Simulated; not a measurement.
## How little is enough? Convergence of the optics of KI

Numerical settings are varied one series at a time, to find where the response of KI stops changing and what that costs.

Calculated with an electronic-structure code; DFT, PBE, plane-wave PAW, default files, scalar-relativistic, independent-particle optical response without local fields.

## (1) The structure

Symmetry: Fm-3m, No. 225, cubic system. Conventional cell: a = 7.066 Å, b = 7.066 Å, c = 7.066 Å, α = 90.00°, β = 90.00°, γ = 90.00°. I has 6 K at 3.53 Å nearest. Nearest to K lie 6 I at 3.53 Å. Farther neighbours and most contacts between anions are not listed.

Structure file:

```cif
data_structure
_symmetry_space_group_name_H-M 'Fm-3m'
_symmetry_Int_Tables_number 225
_cell_length_a 7.0655
_cell_length_b 7.0655
_cell_length_c 7.0655
_cell_angle_alpha 90.000
_cell_angle_beta 90.000
_cell_angle_gamma 90.000
_cell_volume 352.73
loop_
_atom_site_label
_atom_site_type_symbol
_atom_site_symmetry_multiplicity
_atom_site_Wyckoff_symbol
_atom_site_fract_x
_atom_site_fract_y
_atom_site_fract_z
_atom_site_occupancy
I1 I 4 b 0.50000 0.00000 0.00000 1
K1 K 4 a 0.00000 0.00000 0.00000 1
```

## (2) Ground state and bands

The self-consistent density comes first; it also tells whether there is a gap, which decides the occupations and the need for a Drude term.

The input, input.yaml:

```yaml
crystal:
  lattice:
    - [0.0, 3.532775, 3.532775]
    - [3.532775, 0.0, 3.532775]
    - [3.532775, 3.532775, 0.0]
  atoms:
    - { symbol: I, position: [0.5, 0.5, 0.5] }
    - { symbol: K, position: [0.0, 0.0, 0.0] }
kpoints:
  mp_grid: { grid: [6, 6, 6] }
  band_path:
    path:
      - [[0.0, 0.0, 0.0], [0.5, 0.0, 0.5], [0.5, 0.25, 0.75], [0.375, 0.375, 0.75], [0.0, 0.0, 0.0], [0.5, 0.5, 0.5], [0.625, 0.25, 0.625], [0.5, 0.25, 0.75], [0.5, 0.5, 0.5], [0.375, 0.375, 0.75]]
      - [[0.625, 0.25, 0.625], [0.5, 0.0, 0.5]]
    npoints: 5
scf:
  occupations: { method: fermi_dirac, width: 0.05 }
  n_extra_bands: 6
hamiltonian:
  xc: pbe
  pseudopotentials: { kind: paw }
output:
  forces: true
  stress: true
  populations: true
  write_bands: true
```

Command:

```sh
> dft run input.yaml --threads 4 --pin off --max-ram 8192MiB --backend cpu --events-out ev --progress --plain --runs-dir out
```

What it wrote:

```text
[...]
Crystal: 2 atoms, lattice volume = 88.182 Å³
Basis set: ecut = 420 eV, 1759 PW (Γ), exchange–correlation on 72×72×72 points (8 copies of the dense FFT grid, shifted against one another)
Bands: 19, of which v1, the nominal top of the filled ones, is band 13 counted from 1 (12 counted from 0)
[...]
Space group: Fm-3m (ITA 225), of the structure as read, at distance tolerance 4.5e-5 Å
k-points: 16 of 216
[...]
preconditioner: auto → none  [insulator: Δε(μ)=3.960 eV  Ē_g=14.328 eV  σ=0.050 eV  W_gap=1.00  n_scr=14 (ndim 8)  ℏωp=14.8 eV  f_vac=0.139  D(μ)=0.00/eV (n_scr^D=0)  ε∞_Penn≈2.1]
[...]
SCF 1 converged in 6 iterations: F = -9053.689942 eV  dr2 = 1.52e-8
[...]
SCF converged after 6 iterations
Free energy (F): -9053.689942 eV
[...]
Fermi energy:    4.301434 eV
[...]
```

Wall time 0.94 s (4 threads of Arm Neoverse V2, shared host); peak memory 0.35 GiB.

There is a gap, 3.97 eV on the path, so no carriers' term is needed. The cell is left with a pressure of 0.6 GPa, as it stands unrelaxed at this level.

## (3) Spectrum

The spectrum is a sum over vertical transitions between filled and empty bands at the fixed density, so many empty bands are needed.

input.yaml, the sections that differ from step 2:

```yaml
kpoints:
  mp_grid: { grid: [6, 6, 6] }
scf:
  occupations: { method: fixed }
output:
  optics:
    e_range: [0, 15]
    de: 0.05
    sigma: 0.15
    nscf_kmesh: { grid: [8, 8, 8] }
    bands: { spectra_wanted_up_to: 15 }
# crystal, hamiltonian: as in step 2
```

What it wrote:

```text
[...]
Crystal: 2 atoms, lattice volume = 88.182 Å³
Basis set: ecut = 420 eV, 1759 PW (Γ)
Bands: 17, of which v1, the nominal top of the filled ones, is band 13 counted from 1 (12 counted from 0)
[...]
k-points: 16 of 216
[...]
SCF 1 converged in 9 iterations: F = -9053.689942 eV  dr2 = 6.41e-12
[...]
SCF converged after 9 iterations
Free energy (F): -9053.689942 eV
[...]
Fermi energy:    2.266727 eV
[...]
(head of the table of spectra)
# eps_inf(xx yy zz) = 3.239386 3.239386 3.239386
# eps_inf_bands = all
# eps_inf_summed_bands(xx yy zz) = 3.202062 3.202062 3.202062
# eps_inf_completed(xx yy zz) = 3.239386 3.239386 3.239386
# k_sum = mesh_cells
# eps2_relative_error = 0.0080
# eps_inf_relative_error = 0.0038
# f_sum_n_eff(xx yy zz) = 15.633497 15.633497 15.633497 of n_electrons = 26.000000
# f_sum_n_eff_momentum_only(xx yy zz) = 13.114639 13.114639 13.114639
# n_bands = 39
# n_bands_set_by = photon_energy
# valid_up_to_ev = 21.827683
# evaluated_top_ev = 67.550000
# all_electron_strengths = true
# band_completion = completed
# lanczos_steps = 7
# wanted_up_to_ev = 15.000000
# change_inside_cells = 0.0002 (estimated)
```

Elapsed: 6 s, on 4 threads; peak memory 0.67 GiB; 22 s of CPU time.

The Im ε, any direction has structure finer than the step of the table below, so its rows give means over 0.5 eV, whole bins alone (the curve runs from 0 to 15 eV). Peaks (eV: height): 6.05: 6.57, 7.70: 6.51, 10.90: 1.37, 13.00: 1.70.

Im ε, any direction against photon energy; means over each step:

photon energy (eV), Im ε, any direction and a bar:
```
      3.5       0.00 
      4.0       0.20 #
      4.5       0.68 ###
      5.0       1.10 #####
      5.5       3.25 ###############
      6.0       6.31 ##############################
      6.5       5.05 ########################
      7.0       3.58 #################
      7.5       5.37 ##########################
      8.0       4.74 #######################
      8.5       3.42 ################
      9.0       2.94 ##############
      9.5       1.39 #######
     10.0       0.56 ###
     10.5       0.70 ###
     11.0       1.11 #####
     11.5       0.51 ##
     12.0       0.46 ##
     12.5       1.29 ######
     13.0       1.58 ########
     13.5       0.90 ####
     14.0       0.55 ###
     14.5       0.30 #
```

## (4) K-mesh of the sum at mesh points

A plain sum over mesh points converges slowly, because sharp features of the joint density of states are sampled at few places.

input.yaml, as its differences from that of step 3:

```diff
@@ -20,3 +20,4 @@
     sigma: 0.15
-    nscf_kmesh: { grid: [8, 8, 8] }
+    nscf_kmesh: { grid: [4, 4, 4] }
+    kdotp_interpolation: "off"
     bands: { spectra_wanted_up_to: 15 }
```

The other runs of the series differ from it in this setting alone.

```csv
k-mesh of the sum at mesh points,"electronic dielectric constant ε∞, mean over x, y and z (by symmetry where fewer were run)",against the last (%),curve against the last (%),time,memory (GiB)
4×4×4,3.263,+0.74,41.9,1.8 s,0.32
5×5×5,3.244,+0.15,33.8,2 s,0.32
6×6×6,3.24,+0.03,23.8,2.3 s,0.35
8×8×8,3.239,+0.00,10.6,3.2 s,0.39
11×11×11,3.239,-0.00,5.5,5 s,0.48
15×15×15,3.239,+0.00,0.0,9.2 s,0.69
```

The curve's departure is the area between Im ε of a run and of the last, over the area under the last, as far as both reach. Times are for 4 threads of Arm Neoverse V2, shared host.

The Im ε has structure finer than the step of the table below, so its rows give means over 0.5 eV, whole bins alone (the curve runs from 0 to 15 eV). Peaks (eV: height): 4×4×4 5.25: 6.05, 6.00: 9.35, 6.55: 3.68, 7.30: 9.49, 7.80: 6.81, 8.60: 5.46, 12.90: 3.36; 8×8×8 4.45: 1.20, 6.15: 6.92, 7.60: 6.54, 8.65: 4.43, 10.90: 1.35, 13.15: 1.78; 15×15×15 6.15: 6.75, 7.75: 6.55, 10.90: 1.36, 13.00: 1.70.

The runs together. Table of Im ε by photon energy; means over each step:

```csv
photon energy (eV),4×4×4,8×8×8,15×15×15
3.0,0,0,0
3.5,0.0166,0.00208,3.6e-4
4.0,0.725,0.125,0.198
4.5,0.00324,0.769,0.687
5.0,1.59,1.27,1.12
5.5,4.20,2.89,3.24
6.0,6.30,6.57,6.33
6.5,2.70,4.98,5.03
7.0,4.01,3.34,3.55
7.5,6.24,5.73,5.37
8.0,4.78,4.65,4.73
8.5,4.21,3.48,3.42
9.0,2.11,2.77,2.94
9.5,1.17,1.41,1.39
10.0,0.610,0.587,0.566
10.5,0.831,0.707,0.704
11.0,1.32,1.12,1.11
11.5,0.352,0.495,0.504
12.0,0.333,0.461,0.459
12.5,0.902,1.28,1.29
13.0,2.20,1.63,1.58
13.5,1.07,0.825,0.898
14.0,0.415,0.595,0.560
14.5,0.124,0.288,0.304
```

Even the cheapest run, 4×4×4, lies within 1 % of the last. The curve still moves by 6 % between the last two runs.

## (5) K-mesh with k·p interpolation

Interpolation inside the mesh's cells should converge on much coarser meshes.

input.yaml, as its differences from that of step 4:

```diff
@@ -21,3 +21,2 @@
     nscf_kmesh: { grid: [4, 4, 4] }
-    kdotp_interpolation: "off"
     bands: { spectra_wanted_up_to: 15 }
```

The other runs of the series differ from it in this setting alone.

```csv
k-mesh with k·p interpolation,"electronic dielectric constant ε∞, mean over x, y and z (by symmetry where fewer were run)",against the last (%),main peak (eV),curve against the last (%),time,memory (GiB)
4×4×4,3.239,-0.01,6.06,0.2,2.7 s,0.53
6×6×6,3.239,+0.00,6.07,0.0,4.5 s,0.59
8×8×8,3.239,+0.00,6.07,0.2,6 s,0.67
12×12×12,3.239,+0.00,6.07,0.0,12 s,0.93
```

Times are for 4 threads of Arm Neoverse V2, shared host.

The Im ε has structure finer than the step of the table below, so its rows give means over 0.5 eV, whole bins alone (the curve runs from 0 to 15 eV). Peaks (eV: height): 4×4×4 6.05: 6.57, 7.70: 6.52, 10.90: 1.37, 13.00: 1.71; 8×8×8 6.05: 6.57, 7.70: 6.51, 10.90: 1.37, 13.00: 1.70; 12×12×12 6.05: 6.58, 7.70: 6.52, 10.90: 1.37, 13.00: 1.71.

The runs together. Im ε against photon energy; means over each step:

```csv
photon energy (eV),4×4×4,8×8×8,12×12×12
3.5,2.7e-4,2.7e-4,2.8e-4
4.0,0.199,0.199,0.199
4.5,0.679,0.680,0.681
5.0,1.09,1.10,1.10
5.5,3.25,3.25,3.25
6.0,6.31,6.31,6.31
6.5,5.05,5.05,5.05
7.0,3.58,3.58,3.56
7.5,5.37,5.37,5.38
8.0,4.75,4.74,4.73
8.5,3.42,3.42,3.42
9.0,2.94,2.94,2.94
9.5,1.39,1.39,1.39
10.0,0.564,0.564,0.562
10.5,0.702,0.702,0.702
11.0,1.11,1.11,1.11
11.5,0.507,0.506,0.505
12.0,0.460,0.460,0.460
12.5,1.29,1.29,1.29
13.0,1.58,1.58,1.58
13.5,0.904,0.904,0.904
14.0,0.555,0.554,0.554
14.5,0.304,0.303,0.302
```

Even the cheapest run, 4×4×4, lies within 1 % of the last. The whole curve is within 5 % from 4×4×4 on.

## (6) Number of bands

Each empty band adds transitions at higher energy and a little to the static response.

input.yaml, as its differences from that of step 5:

```diff
@@ -20,3 +20,3 @@
     sigma: 0.15
-    nscf_kmesh: { grid: [4, 4, 4] }
-    bands: { spectra_wanted_up_to: 15 }
+    nscf_kmesh: { grid: [8, 8, 8] }
+    bands: { spectra_wanted_up_to: 6 }
```

The other runs of the series differ from it in this setting alone.

```csv
number of bands,ε∞ from the summed bands alone,against the last (%),time,memory (GiB)
22 bands,3,-7.29,4.7 s,0.54
29 bands,3.173,-1.92,5.3 s,0.62
39 bands,3.202,-1.03,6 s,0.67
63 bands,3.227,-0.26,7.1 s,0.77
101 bands,3.236,+0.00,8.7 s,0.87
```

Times are for 4 threads of Arm Neoverse V2, shared host.

The runs together. The Im ε by photon energy; read off at these points:

```csv
photon energy (eV),22 bands = 39 bands,101 bands
3.60,3.3e-5,3.2e-5
3.80,0.0101,0.0101
4.00,0.170,0.170
4.20,0.437,0.438
4.40,0.610,0.610
4.60,0.752,0.753
4.80,0.895,0.896
5.00,1.06,1.06
5.20,1.37,1.37
5.40,2.45,2.45
5.60,3.97,3.97
5.80,5.68,5.69
6.00,6.55,6.55
6.05,6.57,6.57
6.20,6.49,6.49
```

From 63 bands on, the result stays within 1 % of the last run, at 81 % of its time. With the program's estimate for the higher bands added, the runs give 3.239 to 3.241, so the estimate removes most of this error.

## (7) Basis size

The basis has to describe filled and empty states alike.

input.yaml, as its differences from that of step 6:

```diff
@@ -15,2 +15,4 @@
   pseudopotentials: { kind: paw }
+basis:
+  ecutwfc: 230.0
 output:
@@ -21,2 +23,2 @@
     nscf_kmesh: { grid: [8, 8, 8] }
-    bands: { spectra_wanted_up_to: 6 }
+    bands: { spectra_wanted_up_to: 15 }
```

The other runs of the series differ from it in this setting alone.

```csv
basis size,"electronic dielectric constant ε∞, mean over x, y and z (by symmetry where fewer were run)",against the last (%),main peak (eV),curve against the last (%),time,memory (GiB)
230 eV,3.22,-0.60,7.78,5.9,3.3 s,0.59
290 eV,3.237,-0.09,6.06,0.8,3.9 s,0.62
360 eV,3.239,-0.01,6.07,0.1,5.2 s,0.64
420 eV,3.239,-0.01,6.07,0.0,6 s,0.67
520 eV,3.24,-0.00,6.07,0.0,7.5 s,0.72
670 eV,3.24,+0.00,6.07,0.0,10 s,0.8
```

Times are for 4 threads of Arm Neoverse V2, shared host.

Even the cheapest run, 230 eV, lies within 1 % of the last. The whole curve is within 5 % from 290 eV on.

## (8) K-mesh of the static perturbation run

This series holds local fields and the functional's kernel, unlike the sums above. Perturbation theory needs no empty bands, but the field response converges with the mesh more slowly than the energy.

input.yaml, the sections that differ from step 7:

```yaml
kpoints:
  mp_grid: { grid: [3, 3, 3] }
dielectric:
  field_mesh: kpoints
# crystal, scf, hamiltonian: as in step 7
# basis: removed
# output: removed
```

The other runs of the series differ from it in this setting alone.

```
k-mesh of the static perturbation run  electronic dielectric constant ε∞, mean over x, y and z (by symmetry where fewer were run)  against the last (%)   time  memory (GiB)
                                3×3×3                                                                                       2.822                 -1.79  1.1 s          0.38
                                4×4×4                                                                                       2.861                 -0.44  1.8 s           0.4
                                6×6×6                                                                                       2.873                 -0.03  3.6 s          0.47
                                8×8×8                                                                                       2.873                 +0.00  6.7 s          0.59
```

Times are for 4 threads of Arm Neoverse V2, shared host.

From 4×4×4 on, the result stays within 1 % of the last run, at 27 % of its time.

## (9) Results

```yaml
k_mesh_of_the_sum_at_mesh_points: 4×4×4 (3.263, 1.8 s)
k_mesh_with_k_p_interpolation: 4×4×4 (3.239, 2.7 s)
number_of_bands: 63 bands (3.227, 7.1 s)
basis_size: 230 eV (3.220, 3.3 s)
k_mesh_of_the_static_perturbation_run: 4×4×4 (2.861, 1.8 s)
```

**Reading.** Settings that hold the static response within 1 %: number of bands (summed bands alone): 63 bands; k-mesh of the static perturbation run: 4×4×4; k-mesh of the sum at mesh points: 4×4×4; basis size: 230 eV; k-mesh with k·p interpolation: 4×4×4. The static response is most sensitive to the number of bands (summed bands alone), where the cheapest run is off by 7.3 %. For the whole curve within 5 %: k-mesh with k·p interpolation: 4×4×4; basis size: 290 eV. Converging each setting alone doesn't prove that they hold together. Convergence concerns the numerics only. In the base spectrum excitons and phonon-assisted transitions are missing, and so are local fields; PBE gaps are as a rule too small, which pulls the onset down and ε∞ up. In the base run ε includes the program's bounded estimate of what the bands above those summed add. Spin-orbit coupling is left out although heavy atoms are present.

[Logs are printed without paths, hosts, clocks, repeated set-up lines and the standing remarks that a program may print on its own settings, such as how far it seeks lower states.]

[Hosts, paths, dates, database ids (printed as entryN), source tags and the programs' standing remarks are cut or masked in the printed files.]
